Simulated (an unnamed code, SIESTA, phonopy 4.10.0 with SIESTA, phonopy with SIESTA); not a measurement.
## LiH (Fm-3m): phonons from several programs

Aim: the phonons of LiH (Fm-3m) from the forces of several programs and bases.

Program: the unnamed code. Level of theory: DFT PBE, scalar-relativistic, plane waves, PAW (first level). Results are calculated unless marked as measured.

Most raw output is cut from this account.

The database entry behind the starting cell differs from later determinations by our own check (the deuteride, about 0.2 % short), so it need not match the best structure at ambient conditions.

## Step 1: Set-up

The structure is cubic, space group Fm-3m (No. 225). The conventional cell has a = 4.074 Å, b = 4.074 Å, c = 4.074 Å, α = 90.00°, β = 90.00°, γ = 90.00°. Li has 6 H at 2.04 Å nearest. Nearest to H lie 6 Li at 2.04 Å. Farther neighbours are not listed.

## Step 2: A probe with smearing

A cheap run with smearing and empty bands tells whether the crystal has a gap, which sets the smearing width and the k meshes later on.

input.yaml

```yaml
crystal:
  lattice:
    - [-2.03675, 0.0, 2.03675]
    - [0.0, 2.03675, 2.03675]
    - [-2.03675, 2.03675, 0.0]
  atoms:
    - { symbol: Li, position: [0.0, 0.0, 0.0] }
    - { symbol: H, position: [0.5, 0.5, 0.5] }
kpoints:
  mp_grid: { grid: [8, 8, 8] }
hamiltonian:
  xc: pbe
scf:
  occupations: { method: gaussian, width: 0.1 }
output:
  forces: true
  stress: true
  eigenvalues: true
```

Launch:

```sh
dft run input.yaml --threads 4 --pin off --max-ram 9216MiB --backend cpu --events-out ev --progress --plain --runs-dir out
```

Wall time 0.29 s (4 threads of Intel Xeon Platinum 8259CL at 2.50GHz (Skylake/Cascade Lake), shared host); peak memory 0.3 GiB; 0.61 s of CPU time.

Worked out from the results:

- pressure: -1.651 GPa
- gap on the k-mesh: 3.019 eV
- volume per atom: 8.449 Å³

A gap of 3.0 eV opens on this mesh, so the crystal is taken as an insulator; the start stands at -1.7 GPa.

## Step 3: Relaxation

Harmonic phonons need atoms free of forces, and the cell at zero pressure is wanted, so the reference level first brings cell and atoms to rest.

input.yaml, the sections that differ from step 2:

```yaml
scf:
  occupations: { method: gaussian, width: 0.02 }
output:
  forces: true
  stress: true
  eigenvalues: true
  write_density: true
  write_potential: true
  elf: true
  volumetric_format: npy
relax:
  adjacent_minimum: "off"
  f_tol: 0.005
  max_steps: 80
  cell: { stress_tol: 0.05 }
# crystal, kpoints, hamiltonian: as in step 2
```

The job ended after 0.86 s (4 threads; peak memory 0.34 GiB; 2.2 s of CPU time).

Relaxation path:

```csv
step,energy less that of the first step (eV),largest force component (eV/Å),pressure (GPa),volume (Å³)
1,0.0000,0.0000,-1.65,16.90
2,-0.0044,0.0000,-0.42,16.28
3,-0.0048,0.0000,0.02,16.08
4*,-0.0043,0.0000,0.01,16.08
```

Relaxation steps marked * repeat the geometry before them on a plane-wave basis chosen anew for their cell, so energy and pressure can jump there.

The run keeps the 48 symmetry operations that it works with, so distortions that break them were not tested.

```csv
"conventional cell, symmetrised",before,after,change
a (Å),4.074,4.007,-1.6 %
b (Å),4.074,4.007,-1.6 %
c (Å),4.074,4.007,-1.6 %
volume (Å³/atom),8.45,8.04,-4.8 %
```

Final coordinates:

```xyz
2
Lattice="-2.0035 0.0000 2.0035 0.0000 2.0035 2.0035 -2.0035 2.0035 0.0000" Properties=species:S:1:pos:R:3 pbc="T T T"
Li    0.0000    0.0000    0.0000
H    -2.0035    2.0035    2.0035
```

Numbers from this step:

* pressure: 0.009189 GPa
* gap on the k-mesh: 2.984 eV
* volume per atom: 8.041 Å³

## Step 4: Tight relaxation

Linear response wants forces and stress near zero, so the relaxation is tightened. Mesh or smearing change with it, which can move the cell a little.

input.yaml

```yaml
crystal:
  lattice:
    - [-2.0034511109, 0.0, 2.0034511109]
    - [0.0, 2.0034511109, 2.0034511109]
    - [-2.0034511109, 2.0034511109, 0.0]
  atoms:
    - { symbol: Li, position: [0.0, 0.0, 0.0] }
    - { symbol: H, position: [0.5, 0.5, 0.5] }
kpoints:
  mp_grid: { grid: [8, 8, 8] }
hamiltonian:
  xc: pbe
scf:
  occupations: { method: fixed }
output:
  forces: true
  stress: true
  eigenvalues: true
relax:
  adjacent_minimum: "off"
  f_tol: 0.001
  max_steps: 60
  cell: { stress_tol: 0.01 }
```

The job ended after 0.5 s (4 threads; peak memory 0.32 GiB; 1.2 s of CPU time).

Little changed from the start: no atom moved by 0.005 Å and no cell edge by 0.1 %.

Numbers from this step:

```
pressure : 0.009186 GPa
```

The pressure is down to 0.009 GPa, small enough for phonons.

## Step 5: Linear response in the unnamed code

Linear response needs no supercell and no finite shift, so it serves as the reference. The field response is left out, so that neither side holds an LO-TO term.

input.yaml, the sections that differ from step 4:

```yaml
output:
  eigenvalues: true
phonons:
  method: dfpt
  qmesh: [2, 2, 2]
  temperatures: { t_max: 1000, t_step: 50 }
  qpath:
    path:
      - [[0.0, 0.0, 0.0], [0.0, 0.5, 0.5], [0.0, 0.625, 0.375]]
      - [[-0.375, 0.375, 0.0], [0.0, 0.0, 0.0], [0.0, 0.5, 0.0], [-0.25, 0.5, 0.25], [0.0, 0.5, 0.5]]
    npoints: 12
  dielectric: false
# crystal, kpoints, hamiltonian, scf: as in step 4
# relax: removed
```

Elapsed: 2.1 s, on 4 threads; peak memory 0.41 GiB.

Worked out from the results:

| Item | Value |
| --- | --- |
| sum-rule residual before enforcement | 2.06e-5 eV/Å² |
| lowest frequency on the path | 0 cm⁻¹ |
| share of modes beyond 3i cm⁻¹ on the dense interpolated mesh | 0 |
| highest optical zone-centre mode (no LO-TO term) | 584.6 cm⁻¹ |
| lowest optical zone-centre mode | 584.6 cm⁻¹ |
| lowest mode on the q mesh (acoustic ones at the zone centre apart) | 272.1 cm⁻¹ |

Frequencies (cm⁻¹) at each irreducible wavevector; negative means imaginary. Frequencies by wavevector:

```csv
q (fractions),star,mode 1,mode 2,mode 3,mode 4,mode 5,mode 6
0 0 0,1,0,0,0,584.6,584.6,584.6
0 0 -0.5,4,272.1,272.1,520.7,769.9,769.9,1066
0 -0.5 -0.5,3,313.6,313.6,413.6,820.4,820.4,1034
```

No LO-TO term; unit eigenvectors of the mass-weighted matrix. The modes at Γ (shares of kinetic energy by element, %):

```csv
mode,frequency (cm⁻¹),symmetry,Li %,H %
1,0.0,T1u,87,13
2,0.0,T1u,87,13
3,0.0,T1u,87,13
4,584.6,T1u,13,87
5,584.6,T1u,13,87
6,584.6,T1u,13,87
```

Displacements in mode 6 (584.6 cm⁻¹), the largest set to 1:
```
Li1  0.00 -0.15 -0.07
H2   0.00  1.00  0.50
```

The lowest mode on the 2×2×2 mesh, acoustic ones at Γ apart, lies at 272 cm⁻¹.

## Step 6: Displaced cells, SIESTA PBE DZP

Moving one atom of a 2×2×2 supercell by 0.02 Å and reading all forces gives a row of force constants; symmetry keeps the number of cells small. Strictly confined atomic orbitals (DZP) keep the basis small; forces then carry an error of the basis and a ripple from the real-space grid.

This step: DFT PBE, numerical atomic orbitals (DZP), PseudoDojo norm-conserving pseudopotentials converted to PSML (SIESTA 5.4.2).

forces.py

```python
import os
import numpy as np
from ase.io import read, write
from ase.units import Rydberg
from ase.calculators.siesta import Siesta
from ase.calculators.siesta.parameters import Species
from glob import glob

def calculator(label):
    return Siesta(label='siesta', directory=label, command='mpirun -n 4 siesta < PREFIX.fdf > PREFIX.out', xc='PBE', basis_set='DZP',
                  energy_shift=0.002 * Rydberg, mesh_cutoff=800 * Rydberg, spin='non-polarized', pseudo_path=os.path.abspath('pseudo'), symlink_pseudos=True,
                  species=[Species(symbol=e, basis_set='DZP', pseudopotential=e + '.psml') for e in ['Li', 'H']],
                  fdf_arguments={'kgrid.MonkhorstPack': ['4 0 0 0.0', '0 4 0 0.0', '0 0 4 0.0'], 'SCF.DM.Tolerance': 1e-6, 'MaxSCFIterations': 200, 'SCF.MustConverge': True,
                                 'ElectronicTemperature': '0.01 eV', 'SCF.Mixer.Weight': 0.2, 'SCF.Mixer.History': 8, 'Diag.ParallelOverK': True, 'PAO.Polarization.NonPerturbative': True,
                                 'Grid.CellSampling': ['0.5 0.5 0.0', '0.5 0.0 0.5', '0.0 0.5 0.5']})

forces = []
for name in sorted(glob('POSCAR-*')):
    atoms = read(name, format='vasp')
    atoms.calc = calculator(name.replace('POSCAR', 'disp'))
    forces.append(atoms.get_forces())
    print(name, 'energy', round(atoms.get_potential_energy(), 6), 'eV  largest force', round(float(abs(forces[-1]).max()), 5), 'eV/A', flush=True)
np.save('forces.npy', np.array(forces))
```

POSCAR

```
Li H 
 1.0000000000000000
    -2.0034511108999999    0.0000000000000000    2.0034511108999999
     0.0000000000000000    2.0034511108999999    2.0034511108999999
    -2.0034511108999999    2.0034511108999999    0.0000000000000000
 Li  H  
   1   1
Direct
 -0.0000000000000000  0.0000000000000000 -0.0000000000000000
  0.4999999999999999  0.4999999999999999  0.4999999999999999
```

displace.py

```python
import phonopy
from phonopy.interface.calculator import read_crystal_structure, write_supercells_with_displacements

cell, info = read_crystal_structure('POSCAR', interface_mode='vasp')
ph = phonopy.Phonopy(cell, supercell_matrix=[2, 2, 2], primitive_matrix='P')
ph.generate_displacements(distance=0.02)
write_supercells_with_displacements('vasp', ph.supercell, ph.supercells_with_displacements)
ph.save('phonopy_disp.yaml')
print(len(ph.supercells_with_displacements), 'displaced supercells of', len(ph.supercell), 'atoms')
```

Launch:

```sh
python displace.py
python forces.py
```

Numbers from this step:

```
net force left over, by displaced cell : 4.00e-5, 3.00e-5 eV/Å
```

The largest force components lie between 0.040 and 0.047 eV/Å.

## Step 7: From forces to phonons, SIESTA PBE DZP

Forces over shifts give the constants, symmetry fills in the rest, and the drift of the forces is removed so that the acoustic modes vanish at Γ. Only wavevectors that fit the supercell are exact.

phonons.py

```python
import numpy as np
import phonopy

ph = phonopy.load('phonopy_disp.yaml', produce_fc=False, is_nac=False)
f = np.load('forces.npy')
ph.forces = f - f.mean(axis=1, keepdims=True)
ph.produce_force_constants()
ph.symmetrize_force_constants()
ph.run_mesh([2, 2, 2], is_gamma_center=True)
for q, w, x in zip(ph.mesh.qpoints, ph.mesh.weights, ph.mesh.frequencies):
    print('q', np.round(q, 4), 'weight', w, 'THz', np.round(x, 3))
ph.run_mesh([15, 15, 15], is_gamma_center=True)
ph.run_thermal_properties(temperatures=[100, 300], cutoff_frequency=0.05)
for t, F, S, C in zip(*ph.thermal_properties.thermal_properties):
    print(f'T {t:.0f} K  F {F:.3f} kJ/mol  S {S:.3f} J/K/mol  Cv {C:.3f} J/K/mol')
```

Launch:

```sh
python phonons.py
```

Numbers from this step:

| Property | Result |
| --- | --- |
| highest optical zone-centre mode (no LO-TO term) | 594.5 cm⁻¹ |
| lowest optical zone-centre mode | 594.5 cm⁻¹ |
| lowest mode on the q mesh (acoustic ones at the zone centre apart) | 276.7 cm⁻¹ |

No LO-TO term; unit eigenvectors of the mass-weighted matrix. Modes at Γ, with each element's share of the kinetic energy:

```csv
mode,frequency (cm⁻¹),symmetry,Li %,H %
1,0.0,T1u,87,13
2,0.0,T1u,87,13
3,0.0,T1u,87,13
4,594.5,T1u,13,87
5,594.5,T1u,13,87
6,594.5,T1u,13,87
```

Frequencies (cm⁻¹) at each irreducible wavevector; negative means imaginary. Frequencies by wavevector:

```csv
q (fractions),star,mode 1,mode 2,mode 3,mode 4,mode 5,mode 6
0 0 0,1,0,0,0,594.5,594.5,594.5
-0.5 0 0,4,276.7,276.7,530.1,780.3,780.3,1095
-0.5 -0.5 0,3,328.7,328.7,431.5,839.2,839.2,1069
```

Phonopy, no LO-TO term. The phonon branches at the labelled points (cm⁻¹):

```csv
point,branch 1,branch 2,branch 3,branch 4,branch 5,branch 6
Γ,0,0,0,594,594,594
halfway,273,273,337,741,741,877
X,329,329,432,839,839,1069
halfway,324,353,429,836,870,1058
U,308,404,420,825,937,1022
jump to K,308,404,420,825,937,1022
halfway,206,310,404,711,785,914
Γ,0,0,0,594,594,594
halfway,207,207,388,690,690,875
L,277,277,530,780,780,1095
halfway,294,345,483,807,883,1046
W,347,401,401,856,975,975
halfway,338,356,426,848,884,1046
X,329,329,432,839,839,1069
```

The phonon density of states has structure finer than the step of the table below, so its rows give means over 50 cm⁻¹, whole bins alone (the curve runs from -10 to 1135 cm⁻¹). Peaks (cm⁻¹: height): H 825.4: 0.0144, 1019.9: 0.0110; Li 306.9: 0.0168, 429.3: 0.0135.

Phonopy on the run's constants, 21x21x21 mesh, Gaussian sigma 8.2 cm-1. Table of phonon density of states by wavenumber; means over each step; values in 1/cm⁻¹/cell:

```csv
wavenumber (cm⁻¹),H,Li
50,9.5e-6,7.6e-5
100,4.0e-5,3.5e-4
150,8.6e-5,0.00106
200,1.3e-4,0.00270
250,1.5e-4,0.00765
300,1.0e-4,0.0160
350,4.8e-5,0.0106
400,3.9e-5,0.00779
450,3.4e-5,0.00954
500,4.5e-6,0.00340
550,1.6e-7,1.9e-4
600,4.2e-4,5.0e-5
650,0.00165,1.3e-4
700,0.00327,1.4e-4
750,0.00657,1.2e-4
800,0.0132,7.9e-5
850,0.00942,4.1e-5
900,0.00554,2.4e-5
950,0.00447,2.0e-5
1000,0.00783,2.6e-5
1050,0.00641,1.6e-5
1100,5.9e-4,0
```

The highest mode goes from 1066 cm⁻¹ in the first level to 1095 cm⁻¹ in the same cell.

## Step 8: Side by side: unnamed-code PBE and SIESTA PBE DZP

Modes are matched by rank at each shared wavevector, so modes of unlike symmetry can be paired where their order differs.

The SIESTA run has an energy shift of 0.002 Ry.

Numbers from this step:

```yaml
root_mean_square_difference: 16.76 cm⁻¹
largest_difference: 35.73 cm⁻¹
root_mean_square_difference_on_the_path: 16.8 cm⁻¹
largest_difference_on_the_path: 35.7 cm⁻¹
```

The 12 of 15 modes that differ most. Frequencies side by side:

```csv
q (reciprocal lattice),mode,unnamed-code PBE (cm⁻¹),SIESTA PBE DZP (cm⁻¹)
0 0 0,4,584.6,594.5
0 0 0,5,584.6,594.5
0 0 0,6,584.6,594.5
0 0 -0.5,4,769.9,780.3
0 0 -0.5,5,769.9,780.3
0 0 -0.5,6,1066,1095
0 -0.5 -0.5,1,313.6,328.7
0 -0.5 -0.5,2,313.6,328.7
0 -0.5 -0.5,3,413.6,431.5
0 -0.5 -0.5,4,820.4,839.2
0 -0.5 -0.5,5,820.4,839.2
0 -0.5 -0.5,6,1034,1069
```

Lines: unnamed-code PBE. Phonon branches along the path, in cm⁻¹:

```csv
point,branch 1,branch 2,branch 3,branch 4,branch 5,branch 6
Γ,0,0,0,585,585,585
halfway,266,266,329,728,728,852
X,314,314,414,820,820,1034
halfway,309,339,412,818,850,1023
U,296,391,405,809,914,992
K,296,391,405,809,914,992
halfway,203,302,396,700,771,892
Γ,0,0,0,585,585,585
halfway,205,205,381,680,680,854
L,272,272,521,770,770,1066
halfway,285,334,472,793,864,1019
W,336,386,386,838,949,949
halfway,325,342,409,829,863,1013
X,314,314,414,820,820,1034
```

The same for SIESTA PBE DZP:

```csv
point,branch 1,branch 2,branch 3,branch 4,branch 5,branch 6
Γ,0,0,0,594,594,594
X,329,329,432,839,839,1069
U,308,404,420,825,937,1022
K,308,404,420,825,937,1022
Γ,0,0,0,594,594,594
L,277,277,530,780,780,1095
W,347,401,401,856,975,975
X,329,329,432,839,839,1069
```

Differences on the mesh leave out the acoustic modes at Γ and count each listed wavevector once.

The largest difference on the solved modes is 35.7 cm⁻¹, 3.4 % of the first level's highest frequency, between 1034 and 1069 cm⁻¹ as paired by rank.

## Step 9: Displaced cells, SIESTA PBE TZP

Strictly confined atomic orbitals (TZP) keep the basis small; forces then carry an error of the basis and a ripple from the real-space grid.

This step: DFT PBE, numerical atomic orbitals (TZP), PseudoDojo norm-conserving pseudopotentials converted to PSML (SIESTA 5.4.2).

forces.py: that of step 6 with these lines changed.

```diff
@@ -9,5 +9,5 @@
 def calculator(label):
-    return Siesta(label='siesta', directory=label, command='mpirun -n 4 siesta < PREFIX.fdf > PREFIX.out', xc='PBE', basis_set='DZP',
-                  energy_shift=0.002 * Rydberg, mesh_cutoff=800 * Rydberg, spin='non-polarized', pseudo_path=os.path.abspath('pseudo'), symlink_pseudos=True,
-                  species=[Species(symbol=e, basis_set='DZP', pseudopotential=e + '.psml') for e in ['Li', 'H']],
+    return Siesta(label='siesta', directory=label, command='mpirun -n 4 siesta < PREFIX.fdf > PREFIX.out', xc='PBE', basis_set='TZP',
+                  energy_shift=0.01 * Rydberg, mesh_cutoff=800 * Rydberg, spin='non-polarized', pseudo_path=os.path.abspath('pseudo'), symlink_pseudos=True,
+                  species=[Species(symbol=e, basis_set='TZP', pseudopotential=e + '.psml') for e in ['Li', 'H']],
                   fdf_arguments={'kgrid.MonkhorstPack': ['4 0 0 0.0', '0 4 0 0.0', '0 0 4 0.0'], 'SCF.DM.Tolerance': 1e-6, 'MaxSCFIterations': 200, 'SCF.MustConverge': True,
```

POSCAR is that of step 6.

displace.py is that of step 6.

Launch:

```sh
python displace.py
python forces.py
```

Numbers from this step:

```yaml
net_force_left_over_by_displaced_cell: 9.00e-5, 1.00e-5 eV/Å
```

The largest force components lie between 0.040 and 0.047 eV/Å.

(Continued in part 2 of 2.)

[Host names and launcher messages were left out of these logs when they were recorded.]

[Logs are printed without paths, hosts, clocks, repeated set-up lines and the standing remarks that a program may print on its own settings, such as how far it seeks lower states.]

[Hosts, paths, dates, database ids (printed as entryN), source tags and the programs' standing remarks are cut or masked in the printed files.]
